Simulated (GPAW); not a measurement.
# Dielectric function and optical constants of IrO2

Aim: the dielectric function of IrO2, and the optical constants that follow from it. The cell comes from an older database entry, whose edges can differ from later determinations, mostly by under a per cent.

Method: DFT, LDA, plane-wave PAW (GPAW data sets), scalar-relativistic, RPA, optical limit, in GPAW 26.7.0.

This is a report of a sequence of runs, with most program output left out.

## (1) The structure

The structure is tetragonal, space group P4_2/mnm (No. 136). The conventional cell has a = 4.505 Å, b = 4.505 Å, c = 3.159 Å, α = 90.00°, β = 90.00°, γ = 90.00°. Nearest to Ir lie 6 O at 1.96 to 2.00 Å. O has 3 Ir at 1.96 to 2.00 Å nearest. Farther neighbours and most contacts between anions are not listed.

## (2) Ground state

The self-consistent density comes first; it also tells whether there is a gap, which decides the occupations and the need for a Drude term.

This step: DFT, LDA, plane-wave PAW (GPAW data sets), scalar-relativistic, ground state (GPAW 26.7.0).

Contents of gs.py:

```python
from ase import Atoms
from ase.dft.bandgap import bandgap
from gpaw import GPAW, PW, FermiDirac

atoms = Atoms(['Ir', 'Ir', 'O', 'O', 'O', 'O'],
              cell=[[4.505100000000, 0.000000000000, 0.000000000000],
                    [0.000000000000, 4.505100000000, 0.000000000000],
                    [0.000000000000, 0.000000000000, 3.158600000000]],
              scaled_positions=[[0.500000000000, 0.500000000000, 0.500000000000],
                                [0.000000000000, 0.000000000000, 0.000000000000],
                                [0.807700000000, 0.192300000000, 0.500000000000],
                                [0.692300000000, 0.692300000000, 0.000000000000],
                                [0.192300000000, 0.807700000000, 0.500000000000],
                                [0.307700000000, 0.307700000000, 0.000000000000]],
              pbc=[True, True, True])
atoms.calc = GPAW(mode=PW(400), xc='LDA', kpts={'size': (5, 5, 7), 'gamma': True},
                  occupations=FermiDirac(0.05), maxiter=150, txt='gs.txt')
print('energy (eV)', atoms.get_potential_energy())
print('Fermi level (eV)', atoms.calc.get_fermi_level())
print('valence electrons', atoms.calc.get_number_of_electrons())
print('gap (eV)', bandgap(atoms.calc, output=None)[0])
print('direct gap (eV)', bandgap(atoms.calc, direct=True, output=None)[0])
atoms.calc.write('gs.gpw')
```

Command:

```console
$ OMP_NUM_THREADS=1 python gs.py
```

It took 33 s on 1 thread of Arm Neoverse V1, shared host; peak memory 0.18 GiB.

This run has no spin polarisation, although Ir can carry a moment.

Read-outs, printed or worked out from the files:

- energy: -43.63 eV
- Fermi energy: 8.618 eV
- electrons: 54

There are states at the Fermi level within the smearing, so the occupations stay smeared and the carriers get a Drude term.

## (3) Bands for the response

The response needs many more empty bands than the density does.

This step: DFT, LDA, plane-wave PAW (GPAW data sets), scalar-relativistic, bands at fixed density (GPAW 26.7.0).

Contents of nscf.py:

```python
from ase.dft.bandgap import bandgap
from gpaw import GPAW, FermiDirac

calc = GPAW('gs.gpw').fixed_density(kpts={'size': (8, 8, 12), 'gamma': True}, nbands=56, convergence={'bands': 50},
                                    occupations=FermiDirac(0.05), txt='nscf.txt')
print('gap (eV)', bandgap(calc, output=None)[0])
print('direct gap (eV)', bandgap(calc, direct=True, output=None)[0])
print('top band over the Fermi level (eV)', min(calc.get_eigenvalues(kpt=k)[49] for k in range(len(calc.get_ibz_k_points()))) - calc.get_fermi_level())
calc.write('full.gpw', mode='all')
```

Command:

```console
$ OMP_NUM_THREADS=1 python nscf.py
```

Elapsed: 3.4 min, on 1 thread; peak memory 0.37 GiB.

## (4) Dielectric function, RPA

Local fields let the induced charge screen the field inside the cell, which as a rule lowers ε, most along directions where the density is uneven.

This step: DFT, LDA, plane-wave PAW (GPAW data sets), scalar-relativistic, RPA, optical limit (GPAW 26.7.0).

Contents of df.py:

```python
from gpaw.response.df import DielectricFunction

df = DielectricFunction('full.gpw', frequencies={'type': 'nonlinear', 'domega0': 0.03, 'omega2': 8},
                        ecut=50,
                        eta=0.15,
                        nbands=50,
                        rate=0.05,
                        txt='df.txt')
for direction in ['x', 'z']:
    df.get_dielectric_function(xc='RPA', direction=direction, filename=f'df_{direction}.csv')
```

Command:

```console
$ OMP_NUM_THREADS=1 python df.py
```

Elapsed: 40 s, on 1 thread; peak memory 0.3 GiB.

The Im ε has structure finer than the step of the table below, so its rows give means over 1 eV, whole bins alone (the curve runs from 0.305 to 22.0 eV). Peaks (eV: height): E ∥ x 3.4: 5.99, 4.5: 5.38, 6.9: 6.71; E ∥ z 6.2: 8.73.

Sum at mesh points, not converged in k. The Im ε by photon energy; means over each step:

```tsv
photon energy (eV)	E ∥ x	E ∥ z
1	6.09	12.1
2	2.86	4.04
3	5.40	2.70
4	4.81	4.33
5	4.82	6.82
6	4.70	7.98
7	6.22	7.70
8	3.75	5.41
9	2.80	4.12
10	2.04	2.86
11	2.18	1.96
12	2.27	1.75
13	1.91	1.34
14	1.95	1.43
15	1.92	1.77
16	1.98	2.40
17	1.82	2.60
18	1.84	2.15
19	1.46	1.73
20	1.29	1.37
21	1.19	1.13
```

Values under 1 per cm are given as 1; sum at mesh points, not converged in k. Table of absorption coefficient by photon energy:

```tsv
photon energy (eV)	E ∥ x (1/cm)	E ∥ z (1/cm)
1.01	2.1e5	2.4e5
1.99	1.2e5	2.1e5
3.02	3.5e5	1.6e5
3.98	3.8e5	3.2e5
4.98	6.0e5	6.3e5
6.02	6.6e5	9.7e5
6.99	1.1e6	1.3e6
8.03	1.1e6	1.4e6
9.02	1.1e6	1.3e6
10.03	8.6e5	1.4e6
11.03	9.6e5	1.2e6
12.02	1.1e6	1.1e6
13.00	1.0e6	9.4e5
14.04	1.1e6	8.8e5
14.96	1.2e6	1.0e6
16.03	1.4e6	1.4e6
16.96	1.4e6	1.7e6
18.05	1.7e6	1.9e6
18.97	1.6e6	2.0e6
20.06	1.4e6	1.7e6
20.95	1.5e6	1.7e6
22.02	1.5e6	1.6e6
```

The Im ε, E ∥ x has structure finer than the step of the table below, so its rows give means over 0.5 eV, whole bins alone (the curve runs from 0.305 to 22.0 eV). Peaks (eV: height): without local fields 3.43: 5.95, 4.47: 5.44, 6.87: 6.90; with local fields 3.43: 5.99, 4.47: 5.38, 6.93: 6.71.

Sum at mesh points, not converged in k. Im ε, E ∥ x against photon energy; means over each step:

```tsv
photon energy (eV)	without local fields	with local fields
1.0	5.09	5.08
1.5	3.60	3.63
2.0	2.65	2.67
2.5	3.75	3.72
3.0	5.60	5.62
3.5	5.61	5.65
4.0	4.34	4.32
4.5	5.13	5.06
5.0	4.96	4.84
5.5	4.86	4.75
6.0	4.73	4.56
6.5	5.35	5.09
7.0	6.62	6.47
7.5	5.89	5.89
8.0	3.47	3.43
8.5	3.18	2.97
9.0	3.06	2.87
9.5	2.48	2.32
10.0	2.16	1.98
10.5	2.29	1.99
11.0	2.60	2.23
11.5	2.50	2.28
12.0	2.40	2.35
12.5	2.10	2.00
13.0	2.10	1.91
13.5	2.12	1.91
14.0	2.19	1.93
14.5	2.16	1.99
15.0	2.02	1.90
15.5	2.22	1.97
16.0	2.31	1.99
16.5	2.10	1.85
17.0	2.12	1.82
17.5	2.24	1.92
18.0	2.17	1.87
18.5	1.93	1.65
19.0	1.72	1.46
19.5	1.66	1.27
20.0	1.55	1.28
20.5	1.29	1.31
21.0	1.24	1.19
21.5	1.22	1.14
```

The loss function −Im 1/ε at q → 0 has structure finer than the step of the table below, so its rows give means over 0.5 eV, whole bins alone (the curve runs from 0.305 to 22.0 eV). Peaks (eV: height): E ∥ x 1.38: 0.235, 9.89: 0.480, 19.69: 0.786, 21.22: 0.844; E ∥ z 1.95: 0.203, 12.75: 0.700, 21.35: 1.01.

Sum at mesh points, not converged in k. Table of loss function −Im 1/ε at q → 0 by energy loss; means over each step:

```tsv
energy loss (eV)	E ∥ x	E ∥ z
1.0	0.144	0.0964
1.5	0.214	0.140
2.0	0.106	0.186
2.5	0.0639	0.0950
3.0	0.0946	0.0613
3.5	0.118	0.0616
4.0	0.128	0.0676
4.5	0.126	0.0655
5.0	0.143	0.0753
5.5	0.146	0.0956
6.0	0.155	0.0956
6.5	0.139	0.114
7.0	0.140	0.129
7.5	0.167	0.133
8.0	0.285	0.187
8.5	0.334	0.224
9.0	0.349	0.243
9.5	0.428	0.250
10.0	0.463	0.320
10.5	0.411	0.409
11.0	0.369	0.502
11.5	0.372	0.549
12.0	0.387	0.558
12.5	0.458	0.635
13.0	0.441	0.686
13.5	0.439	0.582
14.0	0.427	0.455
14.5	0.434	0.419
15.0	0.453	0.362
15.5	0.440	0.345
16.0	0.454	0.329
16.5	0.508	0.358
17.0	0.495	0.367
17.5	0.488	0.384
18.0	0.527	0.478
18.5	0.602	0.525
19.0	0.681	0.559
19.5	0.767	0.657
20.0	0.721	0.739
20.5	0.735	0.762
21.0	0.800	0.888
21.5	0.794	0.936
```

The reflectivity at normal incidence has structure finer than the step of the table below, so its rows give means over 1 eV, whole bins alone (the curve runs from 0.305 to 22.0 eV). Peaks (eV: height): E ∥ x 2.8: 27.3, 4.5: 25.0, 7.6: 37.5, 12.1: 16.1, 19.0: 16.9; E ∥ z 7.7: 42.2, 17.8: 24.1.

Sum at mesh points, not converged in k. Reflectivity at normal incidence against photon energy; means over each step:

```tsv
photon energy (eV)	E ∥ x (%)	E ∥ z (%)
1	51.2	46.6
2	17.9	21.2
3	26.1	20.2
4	23.1	24.8
5	23.1	29.9
6	22.7	32.5
7	30.0	35.3
8	30.3	37.4
9	21.9	32.5
10	14.8	33.0
11	13.1	24.0
12	15.1	17.8
13	12.4	11.8
14	12.2	7.88
15	12.6	9.52
16	14.0	14.1
17	13.4	18.5
18	16.2	22.5
19	16.0	22.1
20	12.5	19.8
21	12.3	17.7
```

At chosen wavelengths:

```tsv
wavelength (nm)	n x	k x	R (%) x	1/α x	n z	k z	R (%) z	1/α z
1550	1.02	3.177	71.1	39 nm	2.37	3.353	58.1	37 nm
1064	1.41	1.537	31.0	55 nm	2.08	1.891	36.3	45 nm
800	1.75	1.024	18.7	62 nm	2.05	1.735	33.4	37 nm
633	2.15	0.618	16.5	82 nm	1.79	1.073	19.9	47 nm
532	2.48	0.545	20.0	78 nm	1.99	0.620	14.7	68 nm
405	2.47	1.119	25.7	29 nm	2.54	0.534	20.8	60 nm
193	2.14	1.148	23.4	13 nm	2.32	1.773	34.5	8.7 nm
```

In reflection the computed colour is faintly violet: x = 0.295, y = 0.297, luminous reflectivity 18 %.

## (5) What came out

At this level (LDA, RPA) IrO2 is a metal. The mesh is too coarse to trust the carriers' weight, the reflectivity or the colour to better than tens of per cent. In reflection the computed colour is faintly violet: x = 0.295, y = 0.297, luminous reflectivity 18 %. The carriers' damping of 0.05 eV is typed, not computed; it shapes the response at the lowest energies. The run has no spin polarisation; magnetic order or correlation, untested here, could change the spectrum. Spin-orbit coupling is left out although heavy atoms are present. The curves end at 22 eV, about where the summed bands run out. In this version of GPAW the matrix elements of the optical limit are incomplete, which can lower ε − 1 by up to a tenth where first-row anions or d states rule, and shift it by more in d metals. GPAW's carrier term has the form −ωp²/(ω + i·rate)², which damps like twice the rate and fails at low energy, so the curves leave the lowest energies out. The sum runs over mesh points 0.17 Å⁻¹ apart with no interpolation, so peaks are partly noise of the mesh, and the Drude plasma energy, a sum over the Fermi surface, isn't converged.

[Machine, clock and banner lines and Python warnings are left out of the logs.]

[Logs are printed without paths, hosts, clocks, repeated set-up lines and the standing remarks that a program may print on its own settings, such as how far it seeks lower states.]

[Hosts, paths, dates, database ids (printed as entryN), source tags and the programs' standing remarks are cut or masked in the printed files.]
